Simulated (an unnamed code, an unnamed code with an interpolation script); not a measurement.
# From a coarse GW mesh to bands everywhere: Cs2GeF6 (Fm-3m), part 3 of 3

Wanted: quasiparticle gap and band widths of Cs2GeF6 (Fm-3m) over the whole zone.

unnamed code; LDA, Wannier functions and G0W0, plane waves, PAW. Known limits of the many-body steps: not at the basis limit; no spin-orbit coupling.

So far. Step 3 (Wannier functions (Cs:6s Cs:5p F:2p Ge:4s) on 8×8×8): Near the gap the model misses directly solved bands by 1.4 meV r.m.s. and by 30 meV at most in the window tested. This tests the starting bands, not the corrections carried with them. Step 4 (G0W0 at every point of the mesh: 4×4×4 mesh, 757 empty …): The gap on the mesh goes from 6.31 eV to 10.35 eV, a correction of +4.04 eV.

The database entry behind the starting cell is an old determination (1927), so it need not match the best structure at ambient conditions.

## 6. LDA+SOC bands, for comparison

Spin-orbit coupling can split or shift the edges; a non-collinear run measures by how much.

This step: DFT, LDA with spin-orbit coupling, plane waves, PAW; PAW set soft_1.

Contents of input.yaml:

```yaml
crystal:
  lattice:
    - [0.0, 4.495, 4.495]
    - [4.495, 0.0, 4.495]
    - [4.495, 4.495, 0.0]
  atoms:
    - { symbol: Cs, position: [0.25, 0.25, 0.25] }
    - { symbol: Cs, position: [0.75, 0.75, 0.75] }
    - { symbol: Ge, position: [0.0, 0.0, 0.0] }
    - { symbol: F, position: [0.8, 0.2, 0.2] }
    - { symbol: F, position: [0.2, 0.8, 0.2] }
    - { symbol: F, position: [0.2, 0.8, 0.8] }
    - { symbol: F, position: [0.8, 0.2, 0.8] }
    - { symbol: F, position: [0.2, 0.2, 0.8] }
    - { symbol: F, position: [0.8, 0.8, 0.2] }
kpoints:
  mp_grid: { grid: [4, 4, 4] }
  band_path:
    path:
      - [[0.0, 0.0, 0.0], [0.5, 0.0, 0.5], [0.625, 0.25, 0.625]]
      - [[0.375, 0.375, 0.75], [0.0, 0.0, 0.0], [0.5, 0.5, 0.5], [0.5, 0.25, 0.75], [0.5, 0.0, 0.5]]
    npoints: 10
hamiltonian:
  xc: lda
  pseudopotentials: { kind: paw_fr, paw: { folder: soft_1 }, xc_functional: pbe }
scf:
  occupations: { method: fermi_dirac, width: 0.02 }
  n_extra_bands: 14
magnetization:
  noncollinear: true
  spin_orbit: true
output:
  eigenvalues: true
  forces: true
  stress: true
```

On the command line:

```
> dft run input.yaml --threads 2 --pin off --max-ram 92160MiB --backend cuda --events-out ev --progress --plain --runs-dir out --devices 1 --max-vram 13GiB
```

Numbers of over 12 decimals in the logs are rounded to 6 here.

What it wrote:

```text
[...]
GPUs: using 1 of 1 available (devices: 1).
[...]
non-collinear run that drives no moment, with spin-orbit: no starting moment large enough to seed its density (crystal.atoms[].spin), no starting occupations that ask for one, no magnetisation constraint and no magnetic field, so the semilocal B_xc is pinned to zero
[...]
GPU FFT provider: cuFFT
GPU libraries: cuBLAS 13.8.2, cuFFT 12.4.0, cuSOLVER 12.3.4
Crystal: 9 atoms, lattice volume = 181.643 Å³
Basis set: ecut = 420 eV, 3527 PW (Γ)
Bands: 88, of which v1, the nominal top of the filled ones, is band 74 counted from 1 (73 counted from 0)
Symmetry: 48 space group operations + 48 with time reversal
[...]
k-points: 8 of 64
Projection manifold: j_resolved (fully-relativistic pseudo-atomic orbitals)
[...]
GPU buffer pool allocated for 91125 grid points (all kernels)
[...]
SCF iter   1: F=—  HF=-20011.903966 eV  |F-HF|=—  |Δ(HF+E_count)|=         —  Δρ=1.14e-1  dr2=1.89e1  dr2_m=0.00e0 (ungated)  ethr=3.10e-3  |M|=0.00e0 ∫|m|=0.00e0 μB  |m|>n=0.0e0 m-floor=0.0e0 τ_xc=0.0e0  β_m=0.30  ⟨swp⟩=8.9  Hψ=1846  notcnv=0  defer=8
[...]
spin=Noncollinear: Resta preconditioning applied to the charge; magnetization (m_x, m_y, m_z) channels mix plain (no charge-response kernel on spin).
[...]
site 5: m = (+0.0000, +0.0000, +0.0000) μB, |m| = 0.0000 μB  (R = 0.74 Å)
  site 6: m = (+0.0000, +0.0000, +0.0000) μB, |m| = 0.0000 μB  (R = 0.74 Å)
  site 7: m = (+0.0000, +0.0000, +0.0000) μB, |m| = 0.0000 μB  (R = 0.74 Å)
  site 8: m = (+0.0000, +0.0000, +0.0000) μB, |m| = 0.0000 μB  (R = 0.74 Å)
Free energy (F): -20005.025861 eV
[...]
Internal energy: -20005.025861 eV  (E = F + TS)
E sigma→0 (E₀):  -20005.025861 eV
Fermi energy:    3.592185 eV
[...]
--- Forces (eV/Å), atoms counted from 1 ---
  atom   1  Cs    -0.00000000    -0.00000000    -0.00000000
  atom   2  Cs    -0.00000000     0.00000000     0.00000000
  atom   3  Ge     0.00000000    -0.00000000    -0.00000000
  atom   4  F      0.13649249    -0.00000000     0.00000000
  atom   5  F      0.00000000     0.13649249     0.00000000
  atom   6  F     -0.13649249     0.00000000     0.00000000
  atom   7  F     -0.00000000    -0.13649249     0.00000000
  atom   8  F     -0.00000000     0.00000000     0.13649249
  atom   9  F     -0.00000000     0.00000000    -0.13649249
  max |Σ_I F_I| component: 8.33e-17 eV/Å
--- Stress (GPa, compression-positive) ---
       -1.523445      -0.000000       0.000000
       -0.000000      -1.523445      -0.000000
       -0.000000       0.000000      -1.523445
  P = ⅓ Tr σ = -1.5234 GPa (-15.234 kbar)
--- Band table (eV; the first three rows and the last of 8) ---
  k-point 0: bands = [... 70 lower, 0.4022, 0.4022, 0.4022, 0.4022, 6.7061, 6.7061, 9.0623, 9.0623, ... 10 higher]
  k-point 1: bands = [... 70 lower, 0.3819, 0.3819, 0.3992, 0.3992, 7.2549, 7.2549, 9.4247, 9.4247, ... 10 higher]
  k-point 2: bands = [... 70 lower, 0.3603, 0.3603, 0.3878, 0.3878, 8.0283, 8.0283, 8.9976, 8.9976, ... 10 higher]
  k-point 7: bands = [... 70 lower, 0.3649, 0.3649, 0.3713, 0.3713, 8.3480, 8.3480, 9.5089, 9.5089, ... 10 higher]
[key lines of the parts left out:]
SCF converged after 10 iterations
Magnetization: |M| = 0.0000 μB,  M = (+0.0000, +0.0000, +0.0000) μB
```

It took 14 s on 1 × NVIDIA H100 80GB HBM3 (shared by 6 runs) with 2 threads of AMD EPYC 7R13 (Zen 3), shared host; peak memory 1.7 GiB.

Numbers from this step:

```yaml
pressure: -1.523 GPa
filled_bands: 74
gap: 6.304 eV
valence_top_at: Γ
conduction_bottom_at: Γ
least_direct_gap: 6.304 eV
```

The gap stands −0.01 eV against LDA.

The electronic bands at the labelled points (eV, zero at the top of the highest nominally filled band):

| point | band 71 | band 72 | band 73 | band 74 | band 75 | band 76 | band 77 | band 78 |
| --- | --- | --- | --- | --- | --- | --- | --- | --- |
| Γ | 0.00 | 0.00 | 0.00 | 0.00 | 6.30 | 6.30 | 8.66 | 8.66 |
| halfway | -0.02 | -0.02 | -0.01 | -0.01 | 7.01 | 7.01 | 8.95 | 8.95 |
| X | -0.05 | -0.05 | -0.02 | -0.02 | 7.92 | 7.92 | 8.88 | 8.88 |
| halfway | -0.05 | -0.05 | -0.02 | -0.02 | 7.93 | 7.93 | 8.97 | 8.97 |
| U | -0.05 | -0.05 | -0.02 | -0.02 | 7.91 | 7.91 | 9.02 | 9.02 |
| jump to K | -0.05 | -0.05 | -0.02 | -0.02 | 7.91 | 7.91 | 9.02 | 9.02 |
| halfway | -0.02 | -0.02 | -0.01 | -0.01 | 7.08 | 7.08 | 8.99 | 8.99 |
| Γ | 0.00 | 0.00 | 0.00 | 0.00 | 6.30 | 6.30 | 8.66 | 8.66 |
| halfway | -0.02 | -0.02 | 0.00 | 0.00 | 6.85 | 6.85 | 9.02 | 9.02 |
| L | -0.04 | -0.04 | -0.01 | -0.01 | 7.63 | 7.63 | 8.60 | 8.60 |
| halfway | -0.04 | -0.04 | -0.02 | -0.02 | 7.77 | 7.77 | 8.81 | 8.81 |
| W | -0.04 | -0.04 | -0.03 | -0.03 | 7.95 | 7.95 | 9.11 | 9.11 |
| halfway | -0.05 | -0.05 | -0.02 | -0.02 | 7.93 | 7.93 | 9.01 | 9.01 |
| X | -0.05 | -0.05 | -0.02 | -0.02 | 7.92 | 7.92 | 8.88 | 8.88 |

## 7. Outcome

| Property | Result |
| --- | --- |
| LDA gap | 6.31 eV |
| G0W0 gap over the zone | 10.35 eV, direct |
| least direct G0W0 gap, in the model | 10.35 eV |
| with the spin-orbit change | 10.34 eV |
| GW settings | 4×4×4 mesh, 757 empty bands, screening to 150 eV, PAW set soft_1 files |
| known limits | not at the basis limit; no spin-orbit coupling |

**Reading.** The Wannier model follows the LDA bands to 1 meV r.m.s. near the gap. The G0W0 gap over the zone is 10.35 eV, direct, from Γ to Γ; on the mesh alone it is 10.35 eV, nearly the same. The valence width in the model goes from 4.32 eV to 4.65 eV. At the band edge the lightest electron mass is 0.56 m_e at the start and 0.59 m_e in G0W0; the G0W0 masses rest on corrections from the 4×4×4 mesh alone and are rough. LDA+SOC gives a gap of 6.30 eV on the same path, a spin-orbit change of −0.01 eV that would bring the G0W0 gap to 10.34 eV. Bands and cutoff are finite, so the gap is not at the basis limit. The miss can reach some tenths of an eV and take either sign; the mesh is an error of its own. Above the frozen window of the model the interpolated levels need not meet the computed ones, even at points of the mesh.

[Paths, hosts, dates, memory and timing lines, banners, echoed tables and standing remarks are left out of the program output.]

[Logs are printed without paths, hosts, clocks, repeated set-up lines and the standing remarks that a program may print on its own settings, such as how far it seeks lower states.]

[Runs of the session that timed out or met a known fault of the program may be left out.]

[Hosts, paths, dates, database ids (printed as entryN), source tags and the programs' standing remarks are cut or masked in the printed files.]
